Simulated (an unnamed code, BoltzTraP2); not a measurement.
## Mg2NCl: band edges, effective masses and transport

How do electrons and holes move in Mg2NCl? Find the band edges, their curvature and the transport coefficients against doping.

Calculated with the unnamed code; DFT PBEsol, scalar-relativistic, plane waves, PAW.

**1. Set-up**

It takes space group R-3m (No. 166, trigonal). Conventional cell: a = 3.321 Å, b = 3.321 Å, c = 18.009 Å, α = 90.00°, β = 90.00°, γ = 120.00°. Mg has 3 N at 2.17 Å and 3 Cl at 2.76 Å and 3 Mg at 2.79 Å nearest. Nearest to N lie 6 Mg at 2.17 Å. Cl has 6 Mg at 2.76 Å nearest. Farther neighbours and most contacts between anions are not listed.

**2. A first look on a coarse mesh**

A coarse mesh with broad smearing shows cheaply whether there is a gap and how far the cell is from rest. The later settings follow from it.

Contents of input.yaml:

```yaml
crystal:
  lattice:
    - [1.660667, 0.958786, 6.002977]
    - [-1.660667, 0.958786, 6.002977]
    - [0.0, -1.917573, 6.002977]
  atoms:
    - { symbol: Mg, position: [0.222815, 0.222815, 0.222815] }
    - { symbol: Mg, position: [0.777185, 0.777185, 0.777185] }
    - { symbol: "N", position: [0.5, 0.5, 0.5] }
    - { symbol: Cl, position: [1.0, 0.0, 0.0] }
kpoints:
  mp_grid: { grid: [6, 6, 6] }
hamiltonian:
  xc: pbesol
scf:
  occupations: { method: gaussian, width: 0.1 }
output:
  forces: true
  stress: true
  eigenvalues: true
```

On the command line:

```bash
$ dft run input.yaml --threads 2 --pin off --max-ram 5120MiB --backend cpu --events-out ev --progress --plain --runs-dir out
```

Numbers of over 12 decimals in the logs are rounded to 6 here.

The program printed:

```text
basis.fft_grid_basis auto: the FFT boxes are laid along the combinations [[1, 0, -1], [0, 1, -1], [0, 0, 1]] of the cell's own vectors, 3.321, 3.321 and 6.302 Å long. The dense box has 24×24×45 points. Along the cell's own vectors, as sized, it would have 45×45×45, 3.52 times as many. Of the 12 symmetry operations that the crystal satisfies within crystal.symmetry.tolerance (time reversal apart; of a slab, those that [...]
Engine: dft, aarch64-unknown-linux-gnu
Pseudopotentials: kind: paw
Pseudopotential: Mg, paw, valence charge 10, recommended cutoff 420 eV (normal), Mg.paw
Pseudopotential: N, paw, valence charge 5, recommended cutoff 420 eV (normal), N.paw
Pseudopotential: Cl, paw, valence charge 7, recommended cutoff 420 eV (normal), Cl.paw
Functional definition: PBEsol
  exchange = pbesol_x
  correlation = pbesol_c
Crystal: 4 atoms, lattice volume = 57.349 Å³
Basis set: ecut = 420 eV, 1137 PW (Γ), FFT grids on a1−a3, a2−a3, a3, exchange–correlation on 48×48×90 points (8 copies of the dense FFT grid, shifted against one another)
Bands: 20, of which v1, the nominal top of the filled ones, is band 16 counted from 1 (15 counted from 0)
Symmetry: 12 space group operations
Space group: R-3m (ITA 166), of the structure as read, at distance tolerance 3.9e-5 Å
k-points: 32 of 216
Non-local potential: Mg, projectors of the file, l = 0: 3, l = 1: 2, l = 2: 1
Non-local potential: N, projectors of the file, l = 0: 2, l = 1: 2, l = 2: 1
Non-local potential: Cl, projectors of the file, l = 0: 2, l = 1: 2, l = 2: 2
PAW form: soft (Blöchl's): semilocal exchange-correlation on the pseudo side does not see the compensation charge
PAW frozen core: Mg, regenerated for the run's functional, and the local potential with it (the file was generated under x = pbe(κ = 0.804, μ = 0.219515), c = pbe(β = 0.066725))
PAW frozen core: N, regenerated for the run's functional, and the local potential with it (the file was generated under x = pbe(κ = 0.804, μ = 0.219515), c = pbe(β = 0.066725))
PAW frozen core: Cl, regenerated for the run's functional, and the local potential with it (the file was generated under x = pbe(κ = 0.804, μ = 0.219515), c = pbe(β = 0.066725))
PAW one-centre angular grid: Mg, 110 points (default); XC on 64 Gauss nodes
PAW one-centre angular grid: N, 110 points (default); XC on 64 Gauss nodes
PAW one-centre angular grid: Cl, 110 points (default); XC on 64 Gauss nodes
Initial density: superposition of atomic densities (neutral atoms: chi_scale 0, normalization atom), corrected by the library's trained network
Initial wavefunctions: pseudopotential atomic-orbital guess
Functional: x = pbesol(κ = 0.804, μ = 0.123457), c = pbesol(β = 0.046)
SCF iter   1: F=—  HF=-5268.249123 eV  |F-HF|=—  |Δ(HF+E_count)|=         —  Δρ=6.65e-3  dr2=2.75e-2  ethr=1.77e-3  ⟨swp⟩=5.9  Hψ=2994  notcnv=0
preconditioner: auto → none  [insulator: Δε(μ)=2.136 eV  Ē_g=11.642 eV  σ=0.100 eV  W_gap=1.00  n_scr=16 (ndim 8)  ℏωp=19.6 eV  f_vac=0.000  D(μ)=0.00/eV (n_scr^D=0)  ε∞_Penn≈3.8]
SCF iter   2: F=—  HF=-5268.240133 eV  |F-HF|=—  |Δ(HF+E_count)|=   8.99e-3  Δρ=1.42e-3  dr2=1.08e-3  ethr=8.61e-5  ⟨swp⟩=2.0  Hψ=1060  notcnv=0
SCF iter   3: F=—  HF=-5268.239822 eV  |F-HF|=—  |Δ(HF+E_count)|=   3.12e-4  Δρ=4.09e-4  dr2=5.59e-5  ethr=3.37e-6  ⟨swp⟩=2.9  Hψ=1154  notcnv=0
SCF iter   4: F=—  HF=-5268.239810 eV  |F-HF|=—  |Δ(HF+E_count)|=   1.16e-5  Δρ=9.26e-5  dr2=2.73e-6  ethr=1.75e-7  ⟨swp⟩=1.8  Hψ=754  notcnv=0
iter 5 did not close the SCF: its close was put off for the readings that it lacked (scf_convergence_deferred on its scf_iter line)
SCF iter   5: F=-5268.239811 eV  HF=-5268.239811 eV  |F-HF|=5.42e-9  |Δ(HF+E_count)|=   7.93e-7  Δρ=8.02e-6  dr2=1.64e-8  ethr=8.54e-9  ⟨swp⟩=2.1  Hψ=770  notcnv=0
SCF iter   6: F=-5268.239811 eV  HF=-5268.239811 eV  |F-HF|=1.97e-10  |Δ(HF+E_count)|=   1.13e-8  Δρ=1.41e-6  dr2=5.18e-10  ethr=5.13e-11  ⟨swp⟩=2.5  Hψ=2251  notcnv=0
SCF 1 converged in 6 iterations: F = -5268.239811 eV  dr2 = 5.18e-10
  greatest PAW one-centre occupation: 1.000 electrons in one spin orbital (limit 2), on the Mg atom at site 1 (counted from 0), in its partial waves of l = 0
SCF converged after 6 iterations
Free energy (F): -5268.239811 eV
Harris-Foulkes:  -5268.239811 eV  (|F-HF|=1.97e-10)
Internal energy: -5268.239811 eV  (E = F + TS)
E sigma→0 (E₀):  -5268.239811 eV
Fermi energy:    8.304898 eV
--- Per-component energies (eV) ---
  E_band       = -647.425576
  E_kinetic    = 444.945684
  E_local      = -3567.285312  (includes V_loc(G=0)·N_el)
  E_nonlocal   = 265.754448
  E_hartree    = 1276.266494
  E_xc         = -225.102727
  E_vxc        = -274.829805  (∫ρ·V_xc dr)
  E_paw        = -1325.819947  (= ΣΔE_a)
  E_vpaw       = -68.543706  (= ΣTr[D̂ρ^β])
  E_aug_tail   = 0.000182  (compensation charges beyond the density's cutoff)
  E_ewald      = -2137.222888
  E_core_change = 0.224255  (= ΣΔE_core)
  E_smearing   = -0.000000  (= −TS)
  E_closure    = 0.000000  (closes the sum)
  Σ components = -5268.239811   (vs F -5268.239811, Δ=0.00e0)
--- Forces (eV/Å), atoms counted from 1 ---
  atom   1  Mg    -0.00000000     0.00000000    -0.02328435
  atom   2  Mg    -0.00000000    -0.00000000     0.02328435
  atom   3  N     -0.00000000    -0.00000000     0.00000000
  atom   4  Cl     0.00000000     0.00000000     0.00000000
  max |Σ_I F_I| component: 9.25e-18 eV/Å
--- Stress (GPa, compression-positive) ---
       -2.826773       0.000000       0.000000
        0.000000      -2.826773      -0.000000
        0.000000      -0.000000      -2.372091
  P = ⅓ Tr σ = -2.6752 GPa (-26.752 kbar)
--- Band table (eV; the first three rows and the last of 32) ---
  k-point 0: bands = [... 12 lower, 4.9454, 6.2264, 7.2150, 7.2150, 9.3898, 12.4491, 15.5515, 15.9513]
  k-point 1: bands = [... 12 lower, 4.7212, 5.8365, 6.2069, 6.9949, 10.6335, 13.5043, 14.3242, 15.2650]
  k-point 2: bands = [... 12 lower, 4.0773, 4.3206, 5.9967, 6.6052, 11.9573, 12.5630, 13.8667, 14.0361]
  k-point 31: bands = [... 12 lower, 4.9552, 4.9552, 7.1887, 7.1887, 11.6580, 12.0049, 14.2222, 15.3810]
```

It took 0.89 s on 2 threads of Arm Neoverse V2, shared host; peak memory 0.31 GiB.

The column dr2 measures how far the density is from self-consistency, as an energy; F and HF (Harris–Foulkes) agree once it is small.

Numbers from this step:

```
free energy                         : -5268.2398 eV
pressure                            : -2.675 GPa
energy per atom                     : -1317.0600 eV
volume per atom                     : 14.34 Å³
VBM k                               : 0, 0, 0
CBM k                               : 0, 0, 0
gap on the ground-state mesh        : 2.175 eV
direct gap on the ground-state mesh : 2.175 eV
```

The cell starts stretched (-2.7 GPa), and the mesh shows a gap of 2.17 eV.

**3. Relaxation**

Gaps and masses hang on the geometry, which is therefore relaxed at this level first.

input.yaml, the sections that differ from step 2:

```yaml
kpoints:
  mp_grid: { grid: [9, 9, 9] }
scf:
  occupations: { method: gaussian, width: 0.02 }
relax:
  adjacent_minimum: "off"
  f_tol: 0.005
  max_steps: 80
  cell: { stress_tol: 0.05 }
# crystal, hamiltonian, output: as in step 2
```

The program printed:

```text
[...]
Crystal: 4 atoms, lattice volume = 57.349 Å³
Basis set: ecut = 420 eV, 1137 PW (Γ), FFT grids on a1−a3, a2−a3, a3, exchange–correlation on 48×48×90 points (8 copies of the dense FFT grid, shifted against one another)
Bands: 20, of which v1, the nominal top of the filled ones, is band 16 counted from 1 (15 counted from 0)
Symmetry: 12 space group operations
[...]
k-points: 85 of 729
[...]
SCF iter   1: F=—  HF=-5268.250864 eV  |F-HF|=—  |Δ(HF+E_count)|=         —  Δρ=6.72e-3  dr2=2.82e-2  ethr=1.77e-3  ⟨swp⟩=6.3  Hψ=8085  notcnv=0
[...]
SCF iter   6: F=-5268.241673 eV  HF=-5268.241673 eV  |F-HF|=1.89e-10  |Δ(HF+E_count)|=   1.11e-8  Δρ=1.35e-6  dr2=4.66e-10  ethr=4.52e-11  ⟨swp⟩=2.3  Hψ=5802  notcnv=0
SCF 1 converged in 6 iterations: F = -5268.241673 eV  dr2 = 4.66e-10
[...]
relax step   1: F+E_penalty+E_count = -5268.24167255 eV  Δ(F+E_penalty+E_count) = +0.000e0 eV  max|allowed force component| = 2.134e-2 eV/Å  Δτ_max = 0.0000 Å  P = -2.672 GPa  Ω = 57.349 Å³  (6 SCF iters, dr2 threshold 1.00e-7 eV, accepted)
Crystal: 4 atoms, lattice volume = 55.903 Å³
Basis set: ecut = 420 eV, 1099 PW (Γ), FFT grids on a1−a3, a2−a3, a3, exchange–correlation on 48×48×90 points (8 copies of the dense FFT grid, shifted against one another)
[...]
iter 1 solved again at ethr=5.81e-5 eV; its pass at ethr=3.10e-3 eV (dr2=1.86e-2 eV) is discarded
[...]
SCF iter   6: F=-5268.256201 eV  HF=-5268.256201 eV  |F-HF|=6.11e-10  |Δ(HF+E_count)|=   2.12e-9  Δρ=2.34e-6  dr2=1.33e-9  ethr=1.49e-10  ⟨swp⟩=1.9  Hψ=5496  notcnv=0
SCF 2 converged in 6 iterations: F = -5268.256201 eV  dr2 = 1.33e-9
relax step   2: F+E_penalty+E_count = -5268.25620107 eV  Δ(F+E_penalty+E_count) = -1.453e-2 eV  max|allowed force component| = 1.661e-1 eV/Å  Δτ_max = 0.0141 Å  P = -0.761 GPa  Ω = 55.903 Å³  energy of the carried Pulay correction = +1.475e-3 eV  (6 SCF iters, dr2 threshold 4.00e-7 eV, accepted)
Crystal: 4 atoms, lattice volume = 55.497 Å³
[...]
SCF iter   6: F=-5268.258831 eV  HF=-5268.258831 eV  |F-HF|=6.37e-11  |Δ(HF+E_count)|=   1.39e-9  Δρ=5.84e-7  dr2=1.20e-10  ethr=1.02e-11  ⟨swp⟩=1.3  Hψ=4830  notcnv=0
SCF 3 converged in 6 iterations: F = -5268.258831 eV  dr2 = 1.20e-10
relax step   3: F+E_penalty+E_count = -5268.25883108 eV  Δ(F+E_penalty+E_count) = -2.630e-3 eV  max|allowed force component| = 1.367e-3 eV/Å  Δτ_max = 0.0070 Å  P = +0.037 GPa  Ω = 55.497 Å³  energy of the carried Pulay correction = +1.895e-3 eV  (6 SCF iters, dr2 threshold 4.00e-7 eV, accepted)
[...]
relax step   4: F+E_penalty+E_count = -5268.25883085 eV  Δ(F+E_penalty+E_count) = +2.306e-7 eV  max|allowed force component| = 2.214e-3 eV/Å  Δτ_max = 0.0006 Å  P = +0.006 GPa  Ω = 55.535 Å³  energy of the carried Pulay correction = +1.856e-3 eV  (6 SCF iters, dr2 threshold 8.47e-8 eV, accepted)
[...]
relax step   5: F+E_penalty+E_count = -5268.25725123 eV  Δ(F+E_penalty+E_count) = +1.580e-3 eV  max|allowed force component| = 1.953e-3 eV/Å  Δτ_max = 0.0000 Å  P = -0.042 GPa  Ω = 55.535 Å³  stress off target by 7.48e-2 GPa  SCF on the basis re-selected at this cell (its energy is not comparable with the rows above)  (6 SCF iters)
[...]
relax step   6: F+E_penalty+E_count = -5268.25729056 eV  Δ(F+E_penalty+E_count) = -3.933e-5 eV  max|allowed force component| = 8.487e-5 eV/Å  Δτ_max = 0.0003 Å  P = -0.002 GPa  Ω = 55.504 Å³  energy of the carried Pulay correction = +3.207e-5 eV  (6 SCF iters, dr2 threshold 1.40e-8 eV, accepted)
[...]
SCF iter   1: F=—  HF=-5268.257281 eV  |F-HF|=—  |Δ(HF+E_count)|=         —  Δρ=2.58e-6  dr2=1.17e-9  ethr=1.35e-7  ⟨swp⟩=3.0  Hψ=12216  notcnv=0
eigensolver tolerance schedule: the retry pair's looser diagonalisation over-reported the residual by 37092.95 of it (diagonalisation noise at an unbounded share of the residual, at the tolerance the schedule requests for it); recorded, not acted on — ethr = c·dr2/N_el stays at c = 1.0e-1
[...]
SCF iter   2: F=—  HF=-5268.257271 eV  |F-HF|=—  |Δ(HF+E_count)|=   9.78e-6  Δρ=1.46e-6  dr2=4.12e-10  ethr=3.65e-12  ⟨swp⟩=3.0  Hψ=4142  notcnv=0
[...]
SCF iter   8: F=-5268.257271 eV  HF=-5268.257271 eV  |F-HF|=0.00e0  |Δ(HF+E_count)|=    0.00e0  Δρ=4.25e-9  dr2=4.22e-15  ethr=1.00e-12  ⟨swp⟩=2.0  Hψ=4264  notcnv=0
SCF 7 converged in 8 iterations: F = -5268.257271 eV  dr2 = 4.22e-15
relax step   7: F+E_penalty+E_count = -5268.25727101 eV  Δ(F+E_penalty+E_count) = +1.955e-5 eV  max|allowed force component| = 8.551e-5 eV/Å  Δτ_max = 0.0000 Å  P = -0.002 GPa  Ω = 55.504 Å³  stress off target by 3.81e-3 GPa  SCF on the basis re-selected at this cell (its energy is not comparable with the rows above)  (8 SCF iters)
[...]
SCF converged after 8 iterations
Free energy (F): -5268.257271 eV
[...]
Internal energy: -5268.257271 eV  (E = F + TS)
E sigma→0 (E₀):  -5268.257271 eV
Fermi energy:    8.813810 eV
[...]
--- Forces (eV/Å), atoms counted from 1 ---
  atom   1  Mg    -0.00000000    -0.00000000     0.00008551
  atom   2  Mg     0.00000000     0.00000000    -0.00008551
  atom   3  N     -0.00000000    -0.00000000     0.00000000
  atom   4  Cl     0.00000000     0.00000000     0.00000000
  max |Σ_I F_I| component: 8.41e-30 eV/Å
--- Stress (GPa, compression-positive) ---
       -0.001455       0.000000      -0.000000
        0.000000      -0.001455       0.000000
       -0.000000       0.000000      -0.003812
  P = ⅓ Tr σ = -0.0022 GPa (-0.022 kbar)
--- Band table (eV; the first three rows and the last of 85) ---
  k-point 0: bands = [... 12 lower, 5.2669, 6.6140, 7.6344, 7.6344, 9.9931, 12.9121, 16.2546, 16.4224]
  k-point 1: bands = [... 12 lower, 5.1534, 6.5883, 6.9063, 7.5263, 10.6680, 13.5302, 15.4145, 16.3934]
  k-point 2: bands = [... 12 lower, 4.8853, 5.5971, 6.5354, 7.2716, 11.7812, 13.7346, 14.8419, 15.1181]
  k-point 84: bands = [... 12 lower, 5.1601, 5.3220, 7.0397, 7.5079, 12.7370, 13.0070, 14.5461, 15.4751]
--- Relaxed structure (5 steps of the walk, 5 accepted, 2 SCFs on fresh bases) ---
  F+E_penalty+E_count = -5268.25727101 eV   max|allowed force component| = 8.551e-5 eV/Å   (the final SCF, on the basis selected at the relaxed cell)
  cell:  # Å, volume = 55.5040 Å³
    - [1.643497, 0.948873, 5.931932]
    - [-1.643497, 0.948873, 5.931932]
    - [0, -1.897747, 5.931932]
  atoms:
    - { symbol: Mg, position: [0.223199, 0.223199, 0.223199] }
    - { symbol: Mg, position: [0.776801, 0.776801, 0.776801] }
    - { symbol: N, position: [0.500000, 0.500000, 0.5] }
    - { symbol: Cl, position: [1.0, 5.551115123125783e-17, 0.0] }
```

Elapsed: 14 s, on 2 threads; peak memory 0.38 GiB; 28 s of CPU time.

Relaxation path:

| step | energy less that of the first step (eV) | largest force component (eV/Å) | pressure (GPa) | volume (Å³) |
| --- | --- | --- | --- | --- |
| 1 | 0.0000 | 0.0213 | -2.67 | 57.35 |
| 2 | -0.0145 | 0.1661 | -0.76 | 55.90 |
| 3 | -0.0172 | 0.0014 | 0.04 | 55.50 |
| 4 | -0.0172 | 0.0022 | 0.01 | 55.54 |
| 5* | -0.0156 | 0.0020 | -0.04 | 55.54 |
| 6 | -0.0156 | 0.0001 | 0.00 | 55.50 |
| 7* | -0.0156 | 0.0001 | 0.00 | 55.50 |

Relaxation steps marked * repeat the geometry before them on a plane-wave basis chosen anew for their cell, so energy and pressure can jump there.

Forces are held to the 12 operations that the run works with; a distortion that breaks them can't arise in this run.

| conventional cell, symmetrised | before | after | change |
| --- | --- | --- | --- |
| a (Å) | 3.321 | 3.287 | -1.0 % |
| b (Å) | 3.321 | 3.287 | -1.0 % |
| c (Å) | 18.009 | 17.796 | -1.2 % |
| volume (Å³/atom) | 14.34 | 13.88 | -3.2 % |

The relaxed structure:

```cif
data_structure
_symmetry_space_group_name_H-M 'P 1'
_symmetry_Int_Tables_number 1
_cell_length_a 6.2281
_cell_length_b 6.2281
_cell_length_c 6.2281
_cell_angle_alpha 30.601
_cell_angle_beta 30.601
_cell_angle_gamma 30.601
_cell_volume 55.50
loop_
_atom_site_label
_atom_site_type_symbol
_atom_site_fract_x
_atom_site_fract_y
_atom_site_fract_z
_atom_site_occupancy
Mg1 Mg 0.22320 0.22320 0.22320 1
Mg2 Mg 0.77680 0.77680 0.77680 1
N3 N 0.50000 0.50000 0.50000 1
Cl4 Cl 0.00000 0.00000 0.00000 1
```

This step gave:

```yaml
free_energy: -5268.2573 eV
pressure: -0.002241 GPa
energy_per_atom: -1317.0643 eV
volume_per_atom: 13.88 Å³
gap_on_the_ground_state_mesh: 2.359 eV
direct_gap_on_the_ground_state_mesh: 2.359 eV
```

The relaxation ends with a largest force component of 8.6e-5 eV/Å and a pressure of 0.00 GPa.

**4. Tighter thresholds**

The runs that follow take small differences, which need a base closer to rest than an ordinary relaxation gives.

Contents of input.yaml:

```yaml
crystal:
  lattice:
    - [1.6434965372, 0.9488730035, 5.9319322633]
    - [-1.6434965372, 0.9488730035, 5.9319322633]
    - [0.0, -1.897746501, 5.9319321842]
  atoms:
    - { symbol: Mg, position: [0.2231994051, 0.2231994051, 0.2231994051] }
    - { symbol: Mg, position: [0.7768005949, 0.7768005949, 0.7768005949] }
    - { symbol: "N", position: [0.5, 0.5, 0.5] }
    - { symbol: Cl, position: [1.0, 0.0, 0.0] }
kpoints:
  mp_grid: { grid: [9, 9, 9] }
hamiltonian:
  xc: pbesol
scf:
  occupations: { method: fixed }
output:
  forces: true
  stress: true
  eigenvalues: true
relax:
  adjacent_minimum: "off"
  f_tol: 0.001
  max_steps: 60
  cell: { stress_tol: 0.01 }
```

The program printed:

```text
[...]
Crystal: 4 atoms, lattice volume = 55.504 Å³
Basis set: ecut = 420 eV, 1099 PW (Γ), FFT grids on a1−a3, a2−a3, a3, exchange–correlation on 48×48×90 points (8 copies of the dense FFT grid, shifted against one another)
Bands: 20, of which v1, the nominal top of the filled ones, is band 16 counted from 1 (15 counted from 0)
Symmetry: 12 space group operations
[...]
cell:  # Å, volume = 55.5040 Å³
    - [1.643497, 0.948873, 5.931932]
    - [-1.643497, 0.948873, 5.931932]
    - [0.0, -1.897747, 5.931932]
  atoms:
    - { symbol: Mg, position: [0.223199, 0.223199, 0.2231994051] }
    - { symbol: Mg, position: [0.7768005949, 0.7768005949, 0.7768005949] }
    - { symbol: N, position: [0.500000, 0.500000, 0.5] }
    - { symbol: Cl, position: [1.0, 5.551115123125783e-17, -5.551115123125783e-17] }
[key lines of the parts left out:]
SCF converged after 6 iterations
Free energy (F): -5268.257271 eV
Fermi energy:    7.634448 eV
P = ⅓ Tr σ = -0.0022 GPa (-0.022 kbar)
```

It took 4.2 s on 2 threads; peak memory 0.37 GiB; 8 s of CPU time.

Little changed from the start: no atom moved by 0.005 Å and no cell edge by 0.1 %.

[end of part 1 of 3]

[Launcher and loader lines and one remark on files are left out of these logs.]

[Logs are printed without paths, hosts, clocks, repeated set-up lines and the standing remarks that a program may print on its own settings, such as how far it seeks lower states.]

[Hosts, paths, dates, database ids (printed as entryN), source tags and the programs' standing remarks are cut or masked in the printed files.]
